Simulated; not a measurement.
# Optical response of a layer of InSe (model structure)

Aim: how much light one layer of InSe (model structure) absorbs, and at which energies. The cell was made here by substitution or stacking, whether or not such a phase is known.

Calculated with an electronic-structure code; DFT, PBE, plane-wave PAW, default files, scalar-relativistic, independent-particle optical response without local fields.

### 1. Starting point

The cell holds 4 atoms: 2 In and 2 Se. Cell: a = 6.963 Å, b = 4.020 Å, c = 34.062 Å, α = 90.0°, β = 90.0°, γ = 30.0°. All Ga replaced by In in a single layer of GaSe. Vacuum lies along c. The height across the vacuum is the one that the program set for its solve, not the one typed.

### 2. Relaxation

Spectra hang on bond lengths, so the cell is first brought to its minimum.

This step: DFT, PBE, plane-wave PAW, default files, scalar-relativistic, relaxation.

File input.yaml:

```yaml
crystal:
  lattice:
    - [6.96341682, 0.0, 0.0]
    - [3.48170841, 2.01016529, 0.0]
    - [0.0, 0.0, 20.7757]
  atoms:
    - { symbol: In, position: [0.66666667, 0.0, 0.43990464] }
    - { symbol: In, position: [0.66666667, 0.0, 0.56009536] }
    - { symbol: Se, position: [0.0, 0.0, 0.37651637] }
    - { symbol: Se, position: [0.0, 0.0, 0.62348363] }
  periodic: [true, true, false]
kpoints:
  mp_grid: { grid: [13, 13, 1] }
scf:
  occupations: { method: fermi_dirac, width: 0.05 }
hamiltonian:
  xc: pbe
  pseudopotentials: { kind: paw }
output:
  forces: true
  stress: true
relax:
  f_tol: 0.02
  max_steps: 50
  cell: {}
```

On the command line:

```bash
> dft run input.yaml --threads 4 --pin off --max-ram 8192MiB --backend cpu --events-out ev --progress --plain --runs-dir out
```

Numbers of over 12 decimals in the logs are rounded to 6 here.

Log:

```text
Warning: crystal.periodic: the lattice vector that does not repeat stood 0.000° off the slab's normal, 20.776 Å along it as the deck builds it. The run solves the slab on a vector along the normal, 34.062 Å long, with every atom where it was (on the deck's vector they left 15.64 Å outside them, and the widest stretch free of ions among them is 2.50 Å). A fractional position that the run reports is one of the run's ce [...]
crystal.periodic: the lattice vector that does not repeat stood 0.000° off the slab's normal, 20.776 Å along it as the deck builds it. The run solves the slab on a vector along the normal, 34.062 Å long, with every atom where it was (on the deck's vector they left 15.64 Å outside them, and the widest stretch free of ions among them is 2.50 Å). A fractional position that the run reports is one of the run's cell, which [...]
Engine: dft, x86_64-unknown-linux-gnu
Pseudopotentials: kind: paw
Pseudopotential: In, paw, valence charge 13, recommended cutoff 420 eV (normal), In.paw
Pseudopotential: Se, paw, valence charge 16, recommended cutoff 420 eV (normal), Se.paw
Functional definition: PBE
  parameter kappa = 0.804
  parameter beta = 0.066725
  exchange = pbe_x(kappa = kappa, mu = beta*pi^2/3)
  correlation = pbe_c(beta = beta)
Crystal: 4 atoms, lattice volume = 476.785 Å³
Basis set: ecut = 420 eV, 9365 PW (Γ), exchange–correlation on 96×54×480 points (8 copies of the dense FFT grid, shifted against one another)
Bands: 35, of which v1, the nominal top of the filled ones, is band 29 counted from 1 (28 counted from 0)
Symmetry: 12 space group operations
Space group: P-6m2 (ITA 187), of the structure as read, at distance tolerance 7.8e-5 Å
k-points: 21 of 169 (time reversal used)
Non-local potential: In, projectors of the file, l = 0: 2, l = 1: 2, l = 2: 2, l = 3: 2
Non-local potential: Se, projectors of the file, l = 0: 2, l = 1: 2, l = 2: 3, l = 3: 1
PAW form: soft (Blöchl's): semilocal exchange-correlation on the pseudo side does not see the compensation charge
PAW one-centre angular grid: In, 590 points (default); XC on 64 Gauss nodes
PAW one-centre angular grid: Se, 590 points (default); XC on 64 Gauss nodes
Initial density: superposition of atomic densities (neutral atoms: chi_scale 0, normalization atom), corrected by the library's trained network
Initial wavefunctions: pseudopotential atomic-orbital guess
Functional: x = pbe(κ = 0.804, μ = 0.219515), c = pbe(β = 0.066725)
SCF iter   1: F=—  HF=-22135.565511 eV  |F-HF|=—  |Δ(HF+E_count)|=         —  Δρ=1.05e-3  dr2=7.09e-3  ethr=1.77e-3  ⟨swp⟩=12.5  Hψ=4339  notcnv=0
preconditioner: auto → Resta (q_TF=auto, 1.920 Å⁻¹)  ε∞=1.6  [insulator: Δε(μ)=1.831 eV  Ē_g=13.975 eV  σ=0.050 eV  W_gap=1.00  n_scr=62 (ndim 8)  ℏωp=10.5 eV  f_vac=0.746  D(μ)=0.00/eV (n_scr^D=0)  ε∞_Penn≈1.6  vacuum switching on, ρ_ref=1.4e-2 e/Å³]
SCF iter   2: F=—  HF=-22135.564622 eV  |F-HF|=—  |Δ(HF+E_count)|=   8.89e-4  Δρ=3.55e-4  dr2=5.77e-4  ethr=1.22e-5  ⟨swp⟩=3.5  Hψ=1785  notcnv=0  defer=24
SCF iter   3: F=—  HF=-22135.564836 eV  |F-HF|=—  |Δ(HF+E_count)|=   2.14e-4  Δρ=1.50e-4  dr2=2.25e-4  ethr=9.95e-7  ⟨swp⟩=3.6  Hψ=1535  notcnv=0  defer=24
SCF iter   4: F=—  HF=-22135.564874 eV  |F-HF|=—  |Δ(HF+E_count)|=   3.79e-5  Δρ=6.86e-5  dr2=6.79e-5  ethr=3.87e-7  ⟨swp⟩=3.0  Hψ=1129  notcnv=0  defer=24
SCF iter   5: F=—  HF=-22135.564898 eV  |F-HF|=—  |Δ(HF+E_count)|=   2.32e-5  Δρ=2.40e-5  dr2=3.88e-6  ethr=1.17e-7  ⟨swp⟩=2.5  Hψ=880  notcnv=0  defer=24
SCF iter   6: F=—  HF=-22135.564901 eV  |F-HF|=—  |Δ(HF+E_count)|=   3.88e-6  Δρ=6.53e-6  dr2=1.43e-7  ethr=6.69e-9  ⟨swp⟩=3.2  Hψ=1307  notcnv=0  defer=24
SCF iter   7: F=-22135.564902 eV  HF=-22135.564902 eV  |F-HF|=7.68e-10  |Δ(HF+E_count)|=   3.08e-7  Δρ=1.80e-6  dr2=1.71e-8  ethr=1.72e-10  ⟨swp⟩=6.2  Hψ=2977  notcnv=0
SCF 1 converged in 7 iterations: F = -22135.564902 eV  dr2 = 1.71e-8
  greatest PAW one-centre occupation: 1.000 electrons in one spin orbital (limit 2), on the Se atom at site 3 (counted from 0), in its partial waves of l = 2
relax step   1: F+E_penalty+E_count = -22135.56490172 eV  Δ(F+E_penalty+E_count) = +0.000e0 eV  max|allowed force component| = 2.668e0 eV/Å  Δτ_max = 0.0000 Å  P = +0.850 N/m  Ω = 476.785 Å³  fix = [c, alpha, beta]  reactions: c +0.000 N/m  (7 SCF iters, dr2 threshold 1.00e-7 eV, accepted)
Crystal: 4 atoms, lattice volume = 484.321 Å³
Basis set: ecut = 420 eV, 9449 PW (Γ), exchange–correlation on 96×54×480 points (8 copies of the dense FFT grid, shifted against one another)
Initial density: handed on by an earlier stage of this run
Initial wavefunctions: those handed on with the density
iter 1 solved again at ethr=1.30e-4 eV; its pass at ethr=3.10e-3 eV (dr2=7.57e-2 eV) is discarded
SCF iter   1: F=—  HF=-22135.930041 eV  |F-HF|=—  |Δ(HF+E_count)|=         —  Δρ=5.71e-3  dr2=7.60e-2  ethr=1.30e-4  ⟨swp⟩=2.6  Hψ=5147  notcnv=0
preconditioner: auto → Resta (q_TF=auto, 1.915 Å⁻¹)  ε∞=1.6  [insulator: Δε(μ)=1.414 eV  Ē_g=13.870 eV  σ=0.050 eV  W_gap=1.00  n_scr=62 (ndim 8)  ℏωp=10.4 eV  f_vac=0.736  D(μ)=0.00/eV (n_scr^D=0)  ε∞_Penn≈1.6  vacuum switching on, ρ_ref=1.4e-2 e/Å³]
SCF iter   2: F=—  HF=-22135.916141 eV  |F-HF|=—  |Δ(HF+E_count)|=   1.39e-2  Δρ=2.29e-3  dr2=1.68e-2  ethr=1.30e-4  ⟨swp⟩=2.4  Hψ=1295  notcnv=0
SCF iter   3: F=—  HF=-22135.916895 eV  |F-HF|=—  |Δ(HF+E_count)|=   7.54e-4  Δρ=1.11e-3  dr2=1.01e-2  ethr=2.90e-5  ⟨swp⟩=3.0  Hψ=1295  notcnv=0
SCF iter   4: F=—  HF=-22135.916036 eV  |F-HF|=—  |Δ(HF+E_count)|=   8.58e-4  Δρ=2.70e-4  dr2=5.50e-4  ethr=1.74e-5  ⟨swp⟩=2.2  Hψ=1024  notcnv=0
SCF iter   5: F=—  HF=-22135.916112 eV  |F-HF|=—  |Δ(HF+E_count)|=   7.53e-5  Δρ=9.52e-5  dr2=2.96e-5  ethr=9.48e-7  ⟨swp⟩=2.6  Hψ=1214  notcnv=0
SCF iter   6: F=—  HF=-22135.916147 eV  |F-HF|=—  |Δ(HF+E_count)|=   3.54e-5  Δρ=2.95e-5  dr2=4.34e-6  ethr=5.10e-8  ⟨swp⟩=3.0  Hψ=1467  notcnv=0
SCF iter   7: F=-22135.916146 eV  HF=-22135.916146 eV  |F-HF|=3.99e-8  |Δ(HF+E_count)|=   6.23e-7  Δρ=6.66e-6  dr2=2.00e-7  ethr=6.90e-10  ⟨swp⟩=5.0  Hψ=3772  notcnv=0
SCF 2 converged in 7 iterations: F = -22135.916146 eV  dr2 = 2.00e-7
relax step   2: F+E_penalty+E_count = -22135.91614627 eV  Δ(F+E_penalty+E_count) = -3.512e-1 eV  max|allowed force component| = 5.311e-1 eV/Å  Δτ_max = 0.1963 Å  P = +1.227 N/m  Ω = 484.321 Å³  energy of the carried Pulay correction = -3.458e-4 eV  fix = [c, alpha, beta]  reactions: c +0.000 N/m  (7 SCF iters, dr2 threshold 4.00e-7 eV, accepted)
Crystal: 4 atoms, lattice volume = 487.113 Å³
Basis set: ecut = 420 eV, 9473 PW (Γ), exchange–correlation on 96×54×480 points (8 copies of the dense FFT grid, shifted against one another)
iter 1 solved again at ethr=1.24e-5 eV; its pass at ethr=3.10e-3 eV (dr2=7.20e-3 eV) is discarded
SCF iter   1: F=—  HF=-22135.936227 eV  |F-HF|=—  |Δ(HF+E_count)|=         —  Δρ=7.26e-4  dr2=6.48e-3  ethr=1.24e-5  ⟨swp⟩=3.0  Hψ=4246  notcnv=0
preconditioner: auto → Resta (q_TF=auto, 1.914 Å⁻¹)  ε∞=1.6  [insulator: Δε(μ)=1.489 eV  Ē_g=13.710 eV  σ=0.050 eV  W_gap=1.00  n_scr=62 (ndim 8)  ℏωp=10.4 eV  f_vac=0.736  D(μ)=0.00/eV (n_scr^D=0)  ε∞_Penn≈1.6  vacuum switching on, ρ_ref=1.4e-2 e/Å³]
SCF iter   2: F=—  HF=-22135.935111 eV  |F-HF|=—  |Δ(HF+E_count)|=   1.12e-3  Δρ=4.81e-4  dr2=2.68e-3  ethr=1.12e-5  ⟨swp⟩=3.1  Hψ=1284  notcnv=0
SCF iter   3: F=—  HF=-22135.934670 eV  |F-HF|=—  |Δ(HF+E_count)|=   4.41e-4  Δρ=2.14e-4  dr2=4.33e-4  ethr=4.62e-6  ⟨swp⟩=2.9  Hψ=1128  notcnv=0
SCF iter   4: F=—  HF=-22135.934604 eV  |F-HF|=—  |Δ(HF+E_count)|=   6.67e-5  Δρ=7.88e-5  dr2=5.31e-5  ethr=7.47e-7  ⟨swp⟩=2.4  Hψ=1065  notcnv=0
SCF iter   5: F=—  HF=-22135.934616 eV  |F-HF|=—  |Δ(HF+E_count)|=   1.27e-5  Δρ=2.04e-5  dr2=1.64e-6  ethr=9.15e-8  ⟨swp⟩=3.2  Hψ=1356  notcnv=0
SCF iter   6: F=-22135.934617 eV  HF=-22135.934617 eV  |F-HF|=1.93e-8  |Δ(HF+E_count)|=   9.09e-7  Δρ=4.08e-6  dr2=1.37e-7  ethr=6.90e-10  ⟨swp⟩=6.2  Hψ=3193  notcnv=0
SCF 3 converged in 6 iterations: F = -22135.934617 eV  dr2 = 1.37e-7
relax step   3: F+E_penalty+E_count = -22135.93461734 eV  Δ(F+E_penalty+E_count) = -1.847e-2 eV  max|allowed force component| = 9.548e-2 eV/Å  Δτ_max = 0.0338 Å  P = +0.109 N/m  Ω = 487.113 Å³  energy of the carried Pulay correction = -4.717e-4 eV  fix = [c, alpha, beta]  reactions: c +0.000 N/m  (6 SCF iters, dr2 threshold 4.00e-7 eV, accepted)
[...]
relax step   4: F+E_penalty+E_count = -22135.93926941 eV  Δ(F+E_penalty+E_count) = -4.652e-3 eV  max|allowed force component| = 3.193e-2 eV/Å  Δτ_max = 0.0297 Å  P = +0.043 N/m  Ω = 490.633 Å³  energy of the carried Pulay correction = -6.286e-4 eV  fix = [c, alpha, beta]  reactions: c +0.000 N/m  (6 SCF iters, dr2 threshold 4.00e-7 eV, accepted)
[...]
relax step   5: F+E_penalty+E_count = -22135.93968073 eV  Δ(F+E_penalty+E_count) = -4.113e-4 eV  max|allowed force component| = 6.168e-4 eV/Å  Δτ_max = 0.0119 Å  P = -0.007 N/m  Ω = 492.070 Å³  energy of the carried Pulay correction = -6.921e-4 eV  fix = [c, alpha, beta]  reactions: c -0.000 N/m  (6 SCF iters, dr2 threshold 6.37e-8 eV, accepted)
Basis set: ecut = 420 eV, 9593 PW (Γ), exchange–correlation on 96×60×480 points (8 copies of the dense FFT grid, shifted against one another)
Initial wavefunctions: pseudopotential atomic-orbital guess (no wavefunctions were taken with the density)
iter 1 solved again at ethr=3.39e-7 eV; its pass at ethr=3.10e-3 eV (dr2=1.96e-4 eV) is discarded
SCF iter   1: F=—  HF=-22135.928029 eV  |F-HF|=—  |Δ(HF+E_count)|=         —  Δρ=2.16e-4  dr2=8.09e-6  ethr=3.39e-7  ⟨swp⟩=5.0  Hψ=6767  notcnv=0
preconditioner: auto → Resta (q_TF=auto, 1.910 Å⁻¹)  ε∞=1.6  [insulator: Δε(μ)=1.398 eV  Ē_g=13.728 eV  σ=0.050 eV  W_gap=1.00  n_scr=62 (ndim 8)  ℏωp=10.3 eV  f_vac=0.738  D(μ)=0.00/eV (n_scr^D=0)  ε∞_Penn≈1.6  vacuum switching on, ρ_ref=1.4e-2 e/Å³]
SCF iter   2: F=—  HF=-22135.935960 eV  |F-HF|=—  |Δ(HF+E_count)|=   7.93e-3  Δρ=1.08e-4  dr2=4.08e-6  ethr=1.39e-8  ⟨swp⟩=4.3  Hψ=1718  notcnv=0
SCF iter   3: F=—  HF=-22135.938935 eV  |F-HF|=—  |Δ(HF+E_count)|=   2.97e-3  Δρ=5.24e-5  dr2=1.74e-6  ethr=7.04e-9  ⟨swp⟩=3.2  Hψ=1152  notcnv=0
SCF iter   4: F=—  HF=-22135.940044 eV  |F-HF|=—  |Δ(HF+E_count)|=   1.11e-3  Δρ=1.91e-5  dr2=1.25e-7  ethr=3.00e-9  ⟨swp⟩=3.1  Hψ=1092  notcnv=0
SCF iter   5: F=—  HF=-22135.940327 eV  |F-HF|=—  |Δ(HF+E_count)|=   2.83e-4  Δρ=2.33e-6  dr2=6.77e-9  ethr=2.15e-10  ⟨swp⟩=3.5  Hψ=1336  notcnv=0
SCF iter   6: F=—  HF=-22135.940338 eV  |F-HF|=—  |Δ(HF+E_count)|=   1.09e-5  Δρ=3.89e-7  dr2=5.78e-10  ethr=1.17e-11  ⟨swp⟩=3.6  Hψ=1495  notcnv=0
SCF iter   7: F=—  HF=-22135.940339 eV  |F-HF|=—  |Δ(HF+E_count)|=   4.45e-7  Δρ=5.59e-8  dr2=2.22e-11  ethr=1.00e-12  ⟨swp⟩=3.3  Hψ=1498  notcnv=0
SCF iter   8: F=-22135.940339 eV  HF=-22135.940339 eV  |F-HF|=3.66e-9  |Δ(HF+E_count)|=  2.51e-10  Δρ=2.21e-8  dr2=2.96e-12  ethr=1.00e-12  ⟨swp⟩=8.2  Hψ=3982  notcnv=0
SCF 6 converged in 8 iterations: F = -22135.940339 eV  dr2 = 2.96e-12
relax step   6: F+E_penalty+E_count = -22135.94033853 eV  Δ(F+E_penalty+E_count) = -6.578e-4 eV  max|allowed force component| = 7.158e-4 eV/Å  Δτ_max = 0.0000 Å  P = -0.010 N/m  Ω = 492.070 Å³  fix = [c, alpha, beta]  reactions: c -0.000 N/m  stress off target by 1.00e-2 N/m on what of the cell is left free  SCF on the basis re-selected at this cell (its energy is not comparable with the rows above)  (8 SCF iters)
basis re-selected at this cell: Δ(F+E_penalty+E_count) = -6.578e-4 eV, ΔP = -0.003 N/m vs the last step (what re-selecting the basis moved, of the pressure what is left beyond the Pulay correction that the steps carried, after the strain that the cell walked since its last selection, with what the two solves' SCF thresholds leave and, on support functions, any second-order correction that the steps lacked; it is no measure of the basis error at this ecutwfc). The dense FFT grid was sized anew with the basis: this SCF ran on 48×30×240 points, the steps before it on 48×27×240, so part of this shift can come from that change (see relax.cell in the input reference). [rest of the remark cut]
SCF converged after 8 iterations
Free energy (F): -22135.940339 eV
Harris-Foulkes:  -22135.940339 eV  (|F-HF|=3.66e-9)
Internal energy: -22135.940338 eV  (E = F + TS)
E sigma→0 (E₀):  -22135.940338 eV
Entropy (-TS):   -0.000000 eV (-0.000 meV/atom)
Fermi energy:    -5.154175 eV
--- Per-component energies (eV) ---
  E_band       = -1634.556000
  E_kinetic    = 720.563951
  E_local      = -132756.149349  (includes V_loc(G=0)·N_el)
  E_nonlocal   = -457.011331
  E_hartree    = 65710.243255
  E_xc         = -637.617926
  E_vxc        = -392.963341  (∫ρ·V_xc dr)
  E_paw        = -12132.837464  (= ΣΔE_a)
  E_vpaw       = -169.481191  (= ΣTr[D̂ρ^β])
  E_aug_tail   = -0.001158  (compensation charges beyond the density's cutoff)
  E_ewald      = 57416.869683
  E_smearing   = -0.000000  (= −TS)
  E_closure    = -0.000000  (closes the sum)
  Σ components = -22135.940339   (vs F -22135.940339, Δ=0.00e0)
--- Forces (eV/Å), atoms counted from 1 ---
  atom   1  In     0.00000000    -0.00000000    -0.00071581
  atom   2  In     0.00000000    -0.00000000     0.00071581
  atom   3  Se     0.00000000     0.00000000     0.00055888
  atom   4  Se     0.00000000     0.00000000    -0.00055888
  max |Σ_I F_I| component: 4.48e-18 eV/Å
--- 2D stress c σ (N/m, compression-positive) ---
       -0.010048      -0.000000      -0.000000
       -0.000000      -0.010048      -0.000000
       -0.000000      -0.000000      -0.000000
  P = ½ c Tr σ = -0.0100 N/m
--- Relaxed structure (5 steps of the walk, 5 accepted, 1 SCFs on fresh bases) ---
  F+E_penalty+E_count = -22135.94033853 eV   max|allowed force component| = 7.158e-4 eV/Å   (the final SCF, on the basis selected at the relaxed cell)
  cell:  # Å, volume = 492.0696 Å³
    - [7.074155, -3.009862222995942e-16, 0]
    - [3.537077, 2.042133, 0]
    - [0, 0, 34.061835407164]
  atoms:
    - { symbol: In, position: [0.666667, 0, 0.263505] }
    - { symbol: In, position: [0.666667, 0, 0.346435757797] }
    - { symbol: Se, position: [3.236478549384977e-19, 0, 0.226077] }
    - { symbol: Se, position: [-3.236478549385008e-19, 0, 0.383864] }
```

Run time: 44 s. Hardware: 4 threads of Intel Xeon Platinum 8259CL at 2.50GHz (Skylake/Cascade Lake), shared host; peak memory 1.1 GiB.

With the open boundary the program solves in a cell lengthened to 34.1 Å along the normal; volumes below are of that cell.

The steps of the relaxation:

```tsv
step	energy less that of the first step (eV)	largest force component (eV/Å)	volume (Å³)
1	0.0000	2.6683	476.78
2	-0.3512	0.5311	484.32
3	-0.3697	0.0955	487.11
4	-0.3744	0.0319	490.63
5	-0.3748	0.0006	492.07
6*	-0.3754	0.0007	492.07
```

Relaxation steps marked * repeat the geometry before them on a plane-wave basis chosen anew for their cell, so energy and pressure can jump there.

Forces are held to the 12 operations that the run works with; a distortion that breaks them can't arise in this run.

```tsv
cell as run	before	after	change
a (Å)	6.963	7.074	+1.6 %
b (Å)	4.020	4.084	+1.6 %
```

The atoms that moved most (Å, along periodic axes as changes of fractional coordinates times the final cell, across vacuum about the mean position):

```tsv
atom	dx	dy	dz	length
In2	0.000	0.000	0.164	0.164
In1	0.000	0.000	-0.164	0.164
Se3	0.000	0.000	-0.122	0.122
Se4	0.000	0.000	0.122	0.122
```

The relaxed structure:

```xyz
4
Lattice="7.0742 0.0000 0.0000 3.5371 2.0421 0.0000 0.0000 0.0000 34.0618" Properties=species:S:1:pos:R:3
In    4.7161    0.0000    8.9755
In    4.7161    0.0000   11.8002
Se    0.0000    0.0000    7.7006
Se    0.0000    0.0000   13.0751
```

The relaxation ends with a largest force component of 7.2e-4 eV/Å.

[end of part 1 of 2]

[Logs are printed without paths, hosts, clocks, repeated set-up lines and the standing remarks that a program may print on its own settings, such as how far it seeks lower states.]

[Hosts, paths, dates, database ids (printed as entryN), source tags and the programs' standing remarks are cut or masked in the printed files.]
